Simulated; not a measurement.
# Where H_F puts its levels in the gap of LiF (Fm-3m)

Aim: at which Fermi levels does H_F in LiF (Fm-3m) change its charge? The model is a cell of 54 host atoms with 1 F taken out and 1 H put in.

Program: an electronic-structure code. Level of theory: place-levels on HSE06 runs: charge-transition levels and formation energies with image-charge correction and potential alignment at the atomic sites; PAW set soft_1. Results are calculated unless marked as measured.

## Step 1: The structure

The cell holds 54 atoms: 27 Li, 26 F and 1 H. Cell: a = 8.499 Å, b = 8.499 Å, c = 8.499 Å, α = 60.0°, β = 60.0°, γ = 60.0°. It derives from LiF (space group Fm-3m). Nearest the centre at fractional (0.500, 0.500, 0.500): H28 at 0.00 Å, Li47 at 2.00 Å, Li45 at 2.00 Å, Li51 at 2.00 Å, Li35 at 2.00 Å, Li33 at 2.00 Å, Li29 at 2.00 Å, F44 at 2.83 Å.

Structure file:

```xyz
54
Lattice="0.0000 6.0099 6.0099 6.0099 0.0000 6.0099 6.0099 6.0099 0.0000" Properties=species:S:1:pos:R:3 pbc="T T T"
Li    0.0000    0.0000    0.0000
F     2.0033    2.0033    2.0033
Li    2.0033    2.0033    0.0000
F     4.0066    4.0066    2.0033
Li    4.0066    4.0066    0.0000
F     6.0099    6.0099    2.0033
Li    2.0033    0.0000    2.0033
F     4.0066    2.0033    4.0066
Li    4.0066    2.0033    2.0033
F     6.0099    4.0066    4.0066
Li    6.0099    4.0066    2.0033
F     8.0132    6.0099    4.0066
Li    4.0066    0.0000    4.0066
F     6.0099    2.0033    6.0099
Li    6.0099    2.0033    4.0066
F     8.0132    4.0066    6.0099
Li    8.0132    4.0066    4.0066
F    10.0165    6.0099    6.0099
Li    0.0000    2.0033    2.0033
F     2.0033    4.0066    4.0066
Li    2.0033    4.0066    2.0033
F     4.0066    6.0099    4.0066
Li    4.0066    6.0099    2.0033
F     6.0099    8.0132    4.0066
Li    2.0033    2.0033    4.0066
F     4.0066    4.0066    6.0099
Li    4.0066    4.0066    4.0066
H     6.0099    6.0099    6.0099
Li    6.0099    6.0099    4.0066
F     8.0132    8.0132    6.0099
Li    4.0066    2.0033    6.0099
F     6.0099    4.0066    8.0132
Li    6.0099    4.0066    6.0099
F     8.0132    6.0099    8.0132
Li    8.0132    6.0099    6.0099
F    10.0165    8.0132    8.0132
Li    0.0000    4.0066    4.0066
F     2.0033    6.0099    6.0099
Li    2.0033    6.0099    4.0066
F     4.0066    8.0132    6.0099
Li    4.0066    8.0132    4.0066
F     6.0099   10.0165    6.0099
Li    2.0033    4.0066    6.0099
F     4.0066    6.0099    8.0132
Li    4.0066    6.0099    6.0099
F     6.0099    8.0132    8.0132
Li    6.0099    8.0132    6.0099
F     8.0132   10.0165    8.0132
Li    4.0066    4.0066    8.0132
F     6.0099    6.0099   10.0165
Li    6.0099    6.0099    8.0132
F     8.0132    8.0132   10.0165
Li    8.0132    8.0132    8.0132
F    10.0165   10.0165   10.0165
```

Known beforehand: the electronic dielectric constant, 2.09, and the static one, 9.46, from a response run on this crystal (DFPT, PBEsol) at that run's own cell.

The cell's shortest repeat is 8.5 Å.

## Step 2: What was run first

Levels follow from differences of total energies between charge states, each relaxed by itself.

Random displacements of about 0.05 Å break the site symmetry at the start, so that the relaxation can reach a distorted minimum if there is one. Forces are taken at one point at (¼, ¼, ¼). The cell holds 1 electron more than the neutral one, with a uniform background that keeps it neutral on the whole. The electron count is odd, so at least one spin is unpaired; this run locks the moment at 1 μB.

One of the inputs; charge, spin and start change from state to state.

File qm1_M1.relax/input.yaml:

```yaml
crystal:
  lattice:
    - [0.0, 2.00329385, 2.00329385]
    - [2.00329385, 0.0, 2.00329385]
    - [2.00329385, 2.00329385, 0.0]
  atoms:
    - { symbol: Li, position: [0.0, 0.0, 0.0] }
    - { symbol: F, position: [0.5, 0.5, 0.5] }
  supercell: [3, 3, 3]
  defects: [{ substitution: { at: 27, symbol: H } }]
total_charge: -1
basis:
  ecutwfc: 420
  xc_grid: 2
hamiltonian:
  xc: pbesol
  pseudopotentials: { kind: paw, paw: { folder: soft_1 }, xc_functional: pbe }
kpoints:
  mp_grid: { grid: [1, 1, 1], shift: [0.25, 0.25, 0.25] }
magnetization:
  spin_polarized: true
  initial_magnetization: 1
  spin_locking: { lock_magnetization: hard }
scf:
  occupations: { method: fixed }
  max_iter: 80
output:
  forces: true
  charged_corrections:
    epsilon: 2.09
    static_epsilon: 9.46
    defect_position: [0.5, 0.5, 0.5]
relax:
  f_tol: 0.02
  max_steps: 60
  random_displacement: { amplitude: 0.05, seed: 3658 }
checkpoint:
  write: "../qm1_M1.relax.run"
  compress: false
  write_wavefunctions: true
  write_every: 100000
```

The run is started by

```
> dft run input.yaml --threads 4 --pin off --max-ram 14131MiB --backend cpu --events-out ev --progress --plain --runs-dir out
```

Exact exchange opens the gap and lessens the self-interaction that spreads bound carriers; this run is a single point that starts from the saved hybrid relaxation.

The run of this state that the levels use, under HSE06:

File qm1_M1.hybq/input.yaml:

```yaml
crystal:
  checkpoint: "../qm1_M1.hrelax.run"
  host: checkpoint
total_charge: -1
basis:
  ecutwfc: 420
  xc_grid: 2
hamiltonian:
  xc: hse06
  pseudopotentials: { kind: paw, paw: { folder: soft_1 } }
kpoints:
  mp_grid: { grid: [1, 1, 1], shift: [0.25, 0.25, 0.25] }
magnetization:
  spin_polarized: true
  initial_magnetization: 1
  spin_locking: { lock_magnetization: hard }
scf:
  occupations: { method: fixed }
  max_iter: 80
output:
  forces: true
  charged_corrections:
    epsilon: 2.09
    static_epsilon: 9.46
    defect_position: [0.5, 0.5, 0.5]
  eigenvalues: true
checkpoint:
  read: "../qm1_M1.hrelax.run"
  write: "../qm1_M1.hybq.run"
  compress: false
  write_wavefunctions: false
  write_every: 100000
```

Relaxations under PBEsol at one point at (¼, ¼, ¼); times on 4 threads of Arm Neoverse V1, shared host:

```csv
charge,moment (μB),occupations,outcome,steps,largest displacement against the far atoms (Å),time
−1,1,fixed,converged,4,0.01,30 s
0,0,fixed,converged,4,0.01,14 s
+1,1,fixed,converged,5,0.20,34 s
```

Relaxations under HSE06 at the zone centre alone; times on 4 threads of Arm Neoverse V1, shared host:

```csv
charge,moment (μB),occupations,outcome,steps,largest displacement against the far atoms (Å),time
−1,1,fixed,converged,3,0.01,2.5 min
0,0,fixed,converged,1,0.01,28 s
+1,1,fixed,converged,3,0.21,2.4 min
```

Single points under HSE06 at one point at (¼, ¼, ¼); times on 4 threads of Arm Neoverse V1, shared host:

```csv
charge,moment (μB),occupations,outcome,time
−1,1,fixed,converged,2.7 min
0,0,fixed,converged,67 s
+1,1,fixed,converged,2.6 min
```

Distances (Å) from H28 to the nearest atoms after relaxation with HSE06:

```csv
charge,moment (μB),1.,2.,3.,4.,5.,6.
−1,1,Li 2.01,Li 2.01,Li 2.01,Li 2.01,Li 2.01,Li 2.01
0,0,Li 2.01,Li 2.01,Li 2.01,Li 2.01,Li 2.01,Li 2.01
+1,1,Li 2.22,Li 2.22,Li 2.22,Li 2.22,Li 2.22,Li 2.22
```

## Step 3: Placing the levels, HSE06, the zone centre alone

Exact exchange opens the gap and lessens the self-interaction that spreads bound carriers; this run is a single point that starts from the saved hybrid relaxation.

qm1_M1.hyb/input.yaml, as its differences from qm1_M1.hybq/input.yaml of step 2:

```diff
@@ -11,3 +11,3 @@
 kpoints:
-  mp_grid: { grid: [1, 1, 1], shift: [0.25, 0.25, 0.25] }
+  mp_grid: { grid: [1, 1, 1] }
 magnetization:
@@ -26,5 +26,11 @@
   eigenvalues: true
+  eigenstates: { localisation: true }
+  populations: true
+  efg: {}
+  write_density: true
+  write_potential: true
+  volumetric_format: npy
 checkpoint:
   read: "../qm1_M1.hrelax.run"
-  write: "../qm1_M1.hybq.run"
+  write: "../qm1_M1.hyb.run"
   compress: false
```

It took 56 s on 4 threads of Arm Neoverse V1, shared host; peak memory 1.1 GiB.

File levels.hyb.yaml:

```yaml
host:
  run: host.hyb.run
states: [qm1_M1.hyb.run, q0.hyb.run, qp1_M1.hyb.run]
geometry_from:
  qm1_M1.hyb.run: qm1_M1.hrelax.run
  q0.hyb.run: q0.hrelax.run
  qp1_M1.hyb.run: qp1_M1.hrelax.run
chemical_potentials:
  F:
    energy: -805.253989
    dataset: "<sha256 of the dataset>"
  H:
    energy: -15.897342
    dataset: "<sha256 of the dataset>"
```

The run is started by

```
> dft place-levels levels.hyb.yaml -- --threads 4 --pin off --max-ram 14131MiB
```

Numbers of over 12 decimals in the logs are rounded to 6 here.

What it wrote:

```text
(+1/0) 3.291 eV above the valence edge, 8.267 eV under the conduction edge
(0/-1) 11.620 eV above the valence edge, in the conduction band
formation energy of charge +1: +1.924 eV with the Fermi level at the valence edge
formation energy of charge 0: +5.215 eV with the Fermi level at the valence edge
formation energy of charge -1: +16.836 eV with the Fermi level at the valence edge
  edges by hse06, gap 11.559 eV; the host is sampled to repeats of 8.50 Å
[... the lines on each state left out ...]
```

Wall time 0.21 s (4 threads).

Under HSE06 the gap is 11.56 eV, (+1/0) 3.29, (0/−1) 11.62 (outside the gap) eV.

## Step 4: Placing the levels, HSE06, one point at (¼, ¼, ¼)

A charged cell interacts with its images and the background, and its potential has another zero than the host's. place-levels removes the first by a point-charge model, screened by the static dielectric constant since the ions have relaxed around the charge, and the second by comparing potentials at atoms far from the defect.

The host is a run of the defect-free crystal in the same cutoffs, grids and k-points, so that basis and sampling errors cancel in part in the differences. The host is run in a cell of 2 atoms on a matching mesh. Its band edges are searched through the zone by a band path, so the gap is smaller than, or equal to, that on the mesh. Chemical potentials are energies per atom of F (F2 molecule) and H (H2 molecule), run with the same functional and cutoff.

File levels.hybq.yaml:

```yaml
host:
  run: host.hybq.run
states: [qm1_M1.hybq.run, q0.hybq.run, qp1_M1.hybq.run]
geometry_from:
  qm1_M1.hybq.run: qm1_M1.hrelax.run
  q0.hybq.run: q0.hrelax.run
  qp1_M1.hybq.run: qp1_M1.hrelax.run
chemical_potentials:
  F:
    energy: -805.253989
    dataset: "<sha256 of the dataset>"
  H:
    energy: -15.897342
    dataset: "<sha256 of the dataset>"
```

The run is started by

```
> dft place-levels levels.hybq.yaml -- --threads 4 --pin off --max-ram 14131MiB
```

What it wrote:

```text
[... repeated set-up lines and file paths are left out, and long positions are rounded to six places ...]
(+1/0) 3.333 eV above the valence edge, 8.218 eV under the conduction edge
(0/-1) 11.627 eV above the valence edge (+11.803 eV without the band-filling correction), in the conduction band
formation energy of charge +1: +1.954 eV with the Fermi level at the valence edge
formation energy of charge 0: +5.287 eV with the Fermi level at the valence edge
formation energy of charge -1: +16.915 eV with the Fermi level at the valence edge
  edges by hse06, gap 11.551 eV; the host is sampled to repeats of 8.50 Å
  the defect's cells are sampled to repeats of 8.50 Å, like sampling
  charge +1: -26643.0828 eV with its correction of +0.170 eV, at epsilon 9.46, aligned at sites: -0.1204 eV, mean over 21 atomic sites at or beyond 4.25 Å from the defect at [0.5000, 0.5000, 0.5000], with +0.000000 for the charge's moments and without [...]
  charge 0: +0.000 eV for its dipole among its images, +0.000 omitted
  charge -1: -26629.1849 eV with its correction of +0.357 eV, at epsilon 9.46, aligned at sites: -0.0671 eV, mean over 21 atomic sites at or beyond 4.25 Å from the defect at [0.5000, 0.5000, 0.5000], with -0.000000 for the charge's moments and without [...]
  of the host: (host) hybrid's levels can ripple along a path where its exchange mesh is coarse, and an extremum then takes the crest, of which none of its warnings tells: converge the edges in the exchange mesh (kpoints.mp_grid)
  of states[2] (qp1_M1.hybq.run): how wide its charge is, is not read beside other atoms or cores, and a band state would take no correction. [...]
  of states[1] (q0.hybq.run): its alignment with the host at atomic sites is doubtful: the cell is too small to show whether the defect's potential has decayed: take a larger one
  of states[0] (qm1_M1.hybq.run): how wide its charge is, is not read beside other atoms or cores, and a band state would take no correction. [...]
```

Run time: 0.19 s. Hardware: 4 threads.

Under HSE06 the gap is 11.55 eV, (+1/0) 3.33, (0/−1) 11.63 (outside the gap) (with band filling) eV; the stage before (HSE06, at other k-points) gave a gap of 11.56 eV and levels within 0.04 eV of these.

Levels between the charges placed, in eV above the valence top:

```csv
,gap (eV),(+1/0),(0/−1)
HSE06,11.55,3.33,11.63
```

Corrections by state:

```csv
charge,moment (μB),image terms and alignment (eV),band filling (eV),ε used,"over the lowest of its charge, as the program ranks them, band filling apart (eV)"
+1,1.0,0.170,-,9.46,0.000
0,0.0,0.000,-,-,0.000
−1,1.0,0.357,-0.175,9.46,0.000
```

From the program's caveats on the states, each cut to its opening words:

- charge +1 (1 μB), −1 (1 μB): how wide its charge is, is not read beside other atoms or cores, and a band state would take no correction
- charge +1 (1 μB), 0, −1 (1 μB): its alignment with the host at atomic sites is doubtful: the cell is too small to show whether the defect's potential has decayed: take a larger one
- charge +1 (1 μB), −1 (1 μB): flagged: stability check not made
- charge −1 (1 μB): a band-filling correction moves a carrier to the host's band edge, which changes its energy by -0.175 eV
- charge −1 (1 μB): flagged: gap may close across zone

Chemical potentials of the elements' reference phases, run alike. Formation energy by charge state (elemental references; gap 11.55 eV):

```csv
charge,at valence top (eV),at conduction bottom (eV),correction included (eV)
+1,1.95,13.51,0.17
0,5.29,5.29,0.00
−1,16.91,5.36,0.18
```

```
Fermi level (eV)  lowest formation energy (eV)
            0.00                          1.95
            1.05                          3.00
            2.10                          4.05
            3.15                          5.10
            4.20                          5.29
            5.25                          5.29
            6.30                          5.29
            7.35                          5.29
            8.40                          5.29
            9.45                          5.29
           10.50                          5.29
           11.55                          5.29
```

## Step 5: The ladder

Levels between neighbouring charges, in eV above each run's own valence top:

```csv
,gap (eV),(+1/0),(0/−1),CPU time a state at this stage (restarts are quicker than cold starts)
"HSE06, zone centre alone",11.56,3.29,11.62,2.7 min
"HSE06, (¼, ¼, ¼)",11.55,3.33,11.63,8 min
```

## Step 6: Results

* gap of the host: 11.55 eV (HSE06)
* level (plus 1/0): 3.33 eV above the valence top
* level (0/minus 1): 11.63 eV above the valence top, past the conduction bottom (11.80 eV above the valence top without the band-filling term)
* lowest of the charges placed, just above the valence top (0.02 eV): +1
* lowest of the charges placed, just below the conduction bottom (0.02 eV): 0
* lowest formation energy at mid-gap of the charges run, elemental references: 5.29 eV

Of the charges placed (−1, 0 and +1), the lowest changes at 3.33 eV (+1/0) above the valence top, in a gap of 11.55 eV. Charges above +1 were not placed, so these runs say nothing of levels that involve them. States placed: +1 at 1 μB; 0 at 0 μB; −1 at 1 μB. Other spin states or structures, where not listed, weren't placed. The program finds carriers beyond a band edge of the host and adds a band-filling term at charge −1 (-0.18 eV); steps to such a charge show no bound level, and a defect level inside a band would be read the same way. H is taken at its element; compounds, which aren't counted here, bound the chemical potentials and would shift these formation energies. The program doubts the alignment of potentials for at least one state, a sign that the cell is small. Keep in mind: one k-point off the zone centre stands for the whole zone; the images are only 8.5 Å apart; where a gas molecule sets a chemical potential or the host's formation energy, its binding is uncorrected.

[Logs are printed without paths, hosts, clocks, repeated set-up lines and the standing remarks that a program may print on its own settings, such as how far it seeks lower states.]

[Hosts, paths, dates, database ids (printed as entryN), source tags and the programs' standing remarks are cut or masked in the printed files.]

[Where a table of states has a column of steps, it counts the stored structures, which are thinned; the runs took as many ionic steps or more.]

[A defect's name tells the site on which it was built; relaxed atoms can leave that site.]

[For some hosts the program warned that the k-mesh of the response run may be too coarse for force constants and the static dielectric constant; such warnings are not shown here.]
